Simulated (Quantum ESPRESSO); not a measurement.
# NaCl (Fm-3m): a volume series of phonon spectra, part 2 of 8

Which modes of NaCl drive its thermal expansion?

Measurements to reproduce:
- volume expansion coefficient 121.2 1e-6/K near room temperature (given in “Descriptors for thermal expansion in solids”, 2017, arXiv:1701.03966)
- volume expansion coefficient 119.1 1e-6/K and heat capacity C_P per formula unit 50.54 J/mol/K near room temperature (given in “High-Throughput Prediction of Finite-Temperature Properties using the Quasi-Harmonic Approximation”, 2016, arXiv:1603.06924)

Quantum ESPRESSO 7.5; DFT PBEsol, scalar-relativistic, plane waves, PseudoDojo norm-conserving pseudopotentials.

So far. Step 2 (Probe on a coarse mesh): The start is under -0.21 GPa at this level and looks like an insulator or semiconductor on this mesh.

The database entry behind the starting cell differs from later determinations by our own check (an axis about 0.4 % short against later determinations), so it need not match the best structure at ambient conditions.

**3. Relaxation**

Phonons are second derivatives about a minimum, so cell and atoms are relaxed first, inside the symmetry of the start.

File relax.in:

```
 &control
    calculation='vc-relax',
    prefix='x',
    outdir='./tmp',
    pseudo_dir='./pseudo',
    tprnfor=.true.,
    tstress=.true.,
    forc_conv_thr=2.0d-05,
    etot_conv_thr=1.0d-07,
    nstep=40,
 /
 &system
    ibrav=0,
    nat=2,
    ntyp=2,
    ecutwfc=88.0,
    occupations='fixed',
    nbnd=10,
 /
 &electrons
    conv_thr=1.0d-11,
    mixing_beta=0.7,
    electron_maxstep=100,
 /
 &ions
 /
 &cell
    press_conv_thr=0.1,
 /
ATOMIC_SPECIES
 Na     22.9898  Na.upf
 Cl     35.4500  Cl.upf
CELL_PARAMETERS angstrom
     0.000000000    2.810000000    2.810000000
     2.810000000    0.000000000    2.810000000
     2.810000000    2.810000000    0.000000000
ATOMIC_POSITIONS crystal
 Na     0.000000000   0.000000000   0.000000000
 Cl     0.500000000   0.500000000   0.500000000
K_POINTS automatic
 8 8 8 0 0 0
```

Command:

```bash
> OMP_NUM_THREADS=1 mpirun -n 8 pw.x -nk 8 -in relax.in > relax.out
```

Output:

```text
[banner, memory and clock lines left out]
Program PWSCF v.7.5

     Message from routine setup:
     using ibrav=0 with symmetry is DISCOURAGED, use correct ibrav instead

     G-vector sticks info

     bravais-lattice index     =            0
     lattice parameter (alat)  =       7.5097  a.u.
     unit-cell volume          =     299.4646 (a.u.)^3
     number of atoms/cell      =            2
     number of atomic types    =            2
     number of electrons       =        16.00
     number of Kohn-Sham states=           10
     kinetic-energy cutoff     =      88.0000  Ry
     charge density cutoff     =     352.0000  Ry
     scf convergence threshold =      1.0E-11
     mixing beta               =       0.7000
     number of iterations used =            8  plain     mixing
     energy convergence thresh.=      1.0E-07
     force convergence thresh. =      2.0E-05
     press convergence thresh. =      1.0E-01
     Exchange-correlation= PBESOL
                           (   1   4  10   8   0   0   0)
     nstep                     =           40

     celldm(1)=   7.509658  celldm(2)=   0.000000  celldm(3)=   0.000000
     celldm(4)=   0.000000  celldm(5)=   0.000000  celldm(6)=   0.000000

     crystal axes: (cart. coord. in units of alat)
               a(1) = (   0.000000   0.707107   0.707107 )
               a(2) = (   0.707107   0.000000   0.707107 )
               a(3) = (   0.707107   0.707107   0.000000 )

     reciprocal axes: (cart. coord. in units 2 pi/alat)
               b(1) = ( -0.707107  0.707107  0.707107 )
               b(2) = (  0.707107 -0.707107  0.707107 )
               b(3) = (  0.707107  0.707107 -0.707107 )

     PseudoPot. # 1 for Na read from file:
     ./pseudo/Na.upf
     Pseudo is Norm-conserving, Zval =  9.0
     Using radial grid of 2016 points,  4 beta functions with:
                l(1) =   0
                l(2) =   0
                l(3) =   1
                l(4) =   1

     PseudoPot. # 2 for Cl read from file:
     ./pseudo/Cl.upf
     Pseudo is Norm-conserving + core correction, Zval =  7.0
     Using radial grid of 1028 points,  6 beta functions with:
                l(1) =   0
                l(2) =   0
                l(3) =   1
                l(4) =   1
                l(5) =   2
                l(6) =   2

     atomic species   valence    mass     pseudopotential
     Na                9.00    22.98980     Na( 1.00)
     Cl                7.00    35.45000     Cl( 1.00)

     48 Sym. Ops., with inversion, found

   Cartesian axes

     site n.     atom                  positions (alat units)
         1        Na     tau(   1) = (   0.0000000   0.0000000   0.0000000  )
         2        Cl     tau(   2) = (   0.7071068   0.7071068   0.7071068  )

     number of k points=    29
                       cart. coord. in units 2pi/alat
        k(    1) = (   0.0000000   0.0000000   0.0000000), wk =   0.0039062
        k(    2) = (   0.0883883   0.0883883  -0.0883883), wk =   0.0312500
        k(    3) = (   0.1767767   0.1767767  -0.1767767), wk =   0.0312500
        k(    4) = (   0.2651650   0.2651650  -0.2651650), wk =   0.0312500
        k(    5) = (  -0.3535534  -0.3535534   0.3535534), wk =   0.0156250
        k(    6) = (   0.1767767   0.0000000   0.0000000), wk =   0.0234375
        k(    7) = (   0.2651650   0.0883883  -0.0883883), wk =   0.0937500
        k(    8) = (   0.3535534   0.1767767  -0.1767767), wk =   0.0937500
        k(    9) = (  -0.2651650  -0.4419417   0.4419417), wk =   0.0937500
        k(   10) = (  -0.1767767  -0.3535534   0.3535534), wk =   0.0937500
        k(   11) = (  -0.0883883  -0.2651650   0.2651650), wk =   0.0937500
        k(   12) = (   0.0000000  -0.1767767   0.1767767), wk =   0.0468750
        k(   13) = (   0.3535534   0.0000000   0.0000000), wk =   0.0234375
        k(   14) = (   0.4419417   0.0883883  -0.0883883), wk =   0.0937500
        k(   15) = (  -0.1767767  -0.5303301   0.5303301), wk =   0.0937500
        k(   16) = (  -0.0883883  -0.4419417   0.4419417), wk =   0.0937500
[...]
Dense  grid:    33487 G-vectors     FFT dimensions: (  45,  45,  45)

     Initial potential from superposition of free atoms

     starting charge      15.9936, renormalised to      16.0000
     Starting wfcs are    9 randomized atomic wfcs +    1 random wfcs

     per-process dynamical memory:    26.0 Mb

     Self-consistent Calculation

     iteration #  1     ecut=    88.00 Ry     beta= 0.70
     Davidson diagonalization with overlap
     ethr =  1.00E-02,  avg # of iterations =  4.8

     Threshold (ethr) on eigenvalues was too large:
     Diagonalizing with lowered threshold

     Davidson diagonalization with overlap
     ethr =  2.67E-04,  avg # of iterations =  3.0

     total energy              =    -124.23445472 Ry
     estimated scf accuracy    <       0.04102642 Ry

     iteration #  2     ecut=    88.00 Ry     beta= 0.70
     Davidson diagonalization with overlap
     ethr =  2.56E-04,  avg # of iterations =  2.2

     total energy              =    -124.24502617 Ry
     estimated scf accuracy    <       0.00852603 Ry

     iteration #  3     ecut=    88.00 Ry     beta= 0.70
     Davidson diagonalization with overlap
     ethr =  5.33E-05,  avg # of iterations =  2.7

     total energy              =    -124.24673537 Ry
     estimated scf accuracy    <       0.00018419 Ry

     iteration #  4     ecut=    88.00 Ry     beta= 0.70
     Davidson diagonalization with overlap
     ethr =  1.15E-06,  avg # of iterations =  4.9

     total energy              =    -124.24675547 Ry
     estimated scf accuracy    <       0.00000654 Ry

     iteration #  5     ecut=    88.00 Ry     beta= 0.70
     Davidson diagonalization with overlap
     ethr =  4.09E-08,  avg # of iterations =  2.0

     total energy              =    -124.24675661 Ry
     estimated scf accuracy    <       0.00000046 Ry

     iteration #  6     ecut=    88.00 Ry     beta= 0.70
     Davidson diagonalization with overlap
     ethr =  2.91E-09,  avg # of iterations =  2.0

     total energy              =    -124.24675681 Ry
     estimated scf accuracy    <       0.00000009 Ry

     iteration #  7     ecut=    88.00 Ry     beta= 0.70
     Davidson diagonalization with overlap
     ethr =  5.55E-10,  avg # of iterations =  1.6

     total energy              =    -124.24675682 Ry
     estimated scf accuracy    <       0.00000001 Ry

     iteration #  8     ecut=    88.00 Ry     beta= 0.70
     Davidson diagonalization with overlap
     ethr =  6.41E-11,  avg # of iterations =  2.1

     total energy              =    -124.24675682 Ry
[...]
a(3) = (   0.705053   0.705053  -0.000000 )

     reciprocal axes: (cart. coord. in units 2 pi/alat)
               b(1) = ( -0.709166  0.709166  0.709166 )
               b(2) = (  0.709166 -0.709166  0.709166 )
               b(3) = (  0.709166  0.709166 -0.709166 )

     PseudoPot. # 1 for Na read from file:
     ./pseudo/Na.upf
     Pseudo is Norm-conserving, Zval =  9.0
     Using radial grid of 2016 points,  4 beta functions with:
                l(1) =   0
                l(2) =   0
                l(3) =   1
                l(4) =   1

     PseudoPot. # 2 for Cl read from file:
     ./pseudo/Cl.upf
     Pseudo is Norm-conserving + core correction, Zval =  7.0
     Using radial grid of 1028 points,  6 beta functions with:
                l(1) =   0
                l(2) =   0
                l(3) =   1
                l(4) =   1
                l(5) =   2
                l(6) =   2

     atomic species   valence    mass     pseudopotential
     Na                9.00    22.98980     Na( 1.00)
     Cl                7.00    35.45000     Cl( 1.00)

     48 Sym. Ops., with inversion, found

   Cartesian axes

     site n.     atom                  positions (alat units)
         1        Na     tau(   1) = (  -0.0000000  -0.0000000   0.0000000  )
         2        Cl     tau(   2) = (   0.7050531   0.7050531   0.7050531  )

     number of k points=    29
                       cart. coord. in units 2pi/alat
[...]
k(   22) = (   0.3545832   0.1772916  -0.0000000), wk =   0.0937500
        k(   23) = (  -0.2659374  -0.4432290   0.6205206), wk =   0.1875000
        k(   24) = (  -0.1772916  -0.3545832   0.5318748), wk =   0.0937500
        k(   25) = (  -0.1772916  -0.5318748   0.7091664), wk =   0.0937500
        k(   26) = (  -0.0886458  -0.4432290   0.6205206), wk =   0.1875000
        k(   27) = (   0.0000000  -0.3545832   0.5318748), wk =   0.0937500
        k(   28) = (  -0.7091664   0.1772916   0.0000000), wk =   0.0468750
        k(   29) = (  -0.7091664   0.3545832   0.0000000), wk =   0.0234375

     Dense  grid:    33079 G-vectors     FFT dimensions: (  45,  45,  45)

     Initial potential from superposition of free atoms

     starting charge      15.9936, renormalised to      16.0000
     Starting wfcs are    9 randomized atomic wfcs +    1 random wfcs

     per-process dynamical memory:    26.2 Mb

     Self-consistent Calculation

[...]
total energy              =    -124.24675494 Ry
[...]
iteration #  4     ecut=    88.00 Ry     beta= 0.70
     Davidson diagonalization with overlap
     ethr =  1.14E-06,  avg # of iterations =  3.0

     total energy              =    -124.24677467 Ry
     estimated scf accuracy    <       0.00000686 Ry

     iteration #  5     ecut=    88.00 Ry     beta= 0.70
     Davidson diagonalization with overlap
     ethr =  4.29E-08,  avg # of iterations =  2.0

     total energy              =    -124.24677572 Ry
     estimated scf accuracy    <       0.00000049 Ry

     iteration #  6     ecut=    88.00 Ry     beta= 0.70
     Davidson diagonalization with overlap
     ethr =  3.04E-09,  avg # of iterations =  2.0

     total energy              =    -124.24677592 Ry
     estimated scf accuracy    <       0.00000010 Ry

     iteration #  7     ecut=    88.00 Ry     beta= 0.70
     Davidson diagonalization with overlap
     ethr =  5.97E-10,  avg # of iterations =  1.7

     total energy              =    -124.24677592 Ry
     estimated scf accuracy    <          8.9E-09 Ry

     iteration #  8     ecut=    88.00 Ry     beta= 0.70
     Davidson diagonalization with overlap
     ethr =  5.55E-11,  avg # of iterations =  2.1

     total energy              =    -124.24677593 Ry
     estimated scf accuracy    <          1.1E-09 Ry

     iteration #  9     ecut=    88.00 Ry     beta= 0.70
     Davidson diagonalization with overlap
     ethr =  7.09E-12,  avg # of iterations =  2.0

     total energy              =    -124.24677593 Ry
     estimated scf accuracy    <          9.5E-11 Ry

     iteration # 10     ecut=    88.00 Ry     beta= 0.70
     Davidson diagonalization with overlap
     ethr =  5.95E-13,  avg # of iterations =  2.0

     total energy              =    -124.24677593 Ry
     estimated scf accuracy    <          6.4E-12 Ry

     iteration # 11     ecut=    88.00 Ry     beta= 0.70
     Davidson diagonalization with overlap
     ethr =  1.00E-13,  avg # of iterations =  1.8

     End of self-consistent calculation

          k = 0.0000 0.0000 0.0000 (  4111 PWs)   bands (ev):

[...]
k = 0.2659 0.2659-0.2659 (  4170 PWs)   bands (ev):

[...]
k = 0.1773 0.0000-0.0000 (  4124 PWs)   bands (ev):

[...]
k = 0.2659 0.0886-0.0886 (  4135 PWs)   bands (ev):

[...]
k = 0.3546 0.1773-0.1773 (  4146 PWs)   bands (ev):

[...]
k = 0.3546 0.0000-0.0000 (  4088 PWs)   bands (ev):

[...]
k = 0.4432 0.0886-0.0886 (  4126 PWs)   bands (ev):

[...]
k =-0.0000-0.3546 0.3546 (  4147 PWs)   bands (ev):

[...]
k = 0.5319 0.0000-0.0000 (  4112 PWs)   bands (ev):

[...]
k =-0.0886-0.6205 0.6205 (  4135 PWs)   bands (ev):

[...]
k =-0.0000-0.5319 0.5319 (  4149 PWs)   bands (ev):

[...]
k =-0.7092-0.0000 0.0000 (  4136 PWs)   bands (ev):

[...]
k = 0.3546 0.1773-0.0000 (  4140 PWs)   bands (ev):

   -47.4279 -19.5372 -19.5250 -19.5214 -11.2765  -0.1636   0.6575   0.8847
     8.5298  10.3178

          k =-0.2659-0.4432 0.6205 (  4138 PWs)   bands (ev):

   -47.4277 -19.5429 -19.5274 -19.5228 -11.1789  -0.4674   0.4242   0.7719
     9.2126  10.6164

          k =-0.1773-0.3546 0.5319 (  4136 PWs)   bands (ev):

   -47.4276 -19.5454 -19.5279 -19.5237 -11.1376  -0.5899   0.3416   0.7160
     9.3282  10.6458

          k =-0.1773-0.5319 0.7092 (  4134 PWs)   bands (ev):

   -47.4276 -19.5401 -19.5285 -19.5261 -11.1571  -0.4262   0.4145   0.5913
     9.2786   9.7204

          k =-0.0886-0.4432 0.6205 (  4147 PWs)   bands (ev):

   -47.4274 -19.5394 -19.5323 -19.5268 -11.1159  -0.3551   0.0891   0.5347
     9.6404  10.2063

          k = 0.0000-0.3546 0.5319 (  4146 PWs)   bands (ev):

   -47.4275 -19.5399 -19.5330 -19.5250 -11.1251  -0.3146   0.0102   0.6275
    10.0555  10.3171

          k =-0.7092 0.1773 0.0000 (  4140 PWs)   bands (ev):

   -47.4274 -19.5395 -19.5299 -19.5291 -11.1121  -0.4677   0.3202   0.4383
     9.1486   9.5030

          k =-0.7092 0.3546 0.0000 (  4156 PWs)   bands (ev):

   -47.4274 -19.5347 -19.5347 -19.5303 -11.1028  -0.1055  -0.1055   0.3571
     9.9460  10.6993

     highest occupied, lowest unoccupied level (ev):     1.1506    6.1586

!    total energy              =    -124.24677593 Ry
     estimated scf accuracy    <          5.1E-14 Ry

     The total energy is the sum of the following terms:
     one-electron contribution =     -73.53805113 Ry
     hartree contribution      =      41.02760521 Ry
     xc contribution           =     -22.48431509 Ry
     ewald contribution        =     -69.25201492 Ry

     convergence has been achieved in  11 iterations

     Forces acting on atoms (cartesian axes, Ry/au):

     atom    1 type  1   force =    -0.00000000    0.00000000    0.00000000
     atom    2 type  2   force =     0.00000000   -0.00000000   -0.00000000

     Total force =     0.000000     Total SCF correction =     0.000000

     Computing stress (Cartesian axis) and pressure

          total   stress  (Ry/bohr**3)                   (kbar)     P=        0.01
   0.00000007   0.00000000   0.00000000            0.01        0.00        0.00
   0.00000000   0.00000007  -0.00000000            0.00        0.01       -0.00
   0.00000000  -0.00000000   0.00000007            0.00       -0.00        0.01

     XML data file, charge density, pseudopotentials, collected wavefunctions
```

Elapsed: 16 s, on 8 MPI ranks of Arm Neoverse V2, shared host.

Relaxation path:

```tsv
step	energy less that of the first step (eV)	largest force (eV/Å)	volume (Å³)
1	0.0000	0.0000	44.38
2	-0.0001	0.0000	44.33
3	-0.0001	0.0000	44.25
4	-0.0002	0.0000	44.14
5	-0.0003	0.0000	43.99
6	-0.0003	0.0000	43.99
7	-0.0003	0.0000	43.99
```

```tsv
conventional cell, symmetrised	before	after	change
a (Å)	5.620	5.604	-0.3 %
b (Å)	5.620	5.604	-0.3 %
c (Å)	5.620	5.604	-0.3 %
volume (Å³/atom)	22.19	22.00	-0.9 %
```

Final coordinates:

```xyz
2
Lattice="0.0000 2.8018 2.8018 2.8018 0.0000 2.8018 2.8018 2.8018 0.0000" Properties=species:S:1:pos:R:3 pbc="T T T"
Na    0.0000    0.0000    0.0000
Cl    2.8018    2.8018    2.8018
```

This step gave:

- volume per atom: 22.00 Å³
- pressure: 0.001 GPa
- gap on the k-mesh: 5.008 eV

After the last step pw.x solved the final cell once more on a basis chosen for it, which moves the energy without moving the atoms.

(Part 2 of 8 ends here.)

[Logs are printed without paths, hosts, clocks, repeated set-up lines and the standing remarks that a program may print on its own settings, such as how far it seeks lower states.]

[Hosts, paths, dates, database ids (printed as entryN), source tags and the programs' standing remarks are cut or masked in the printed files.]

[A step with changed settings may run another functional than the one named; its input shows which.]

[Of the runs on displaced cells, only some may be shown.]
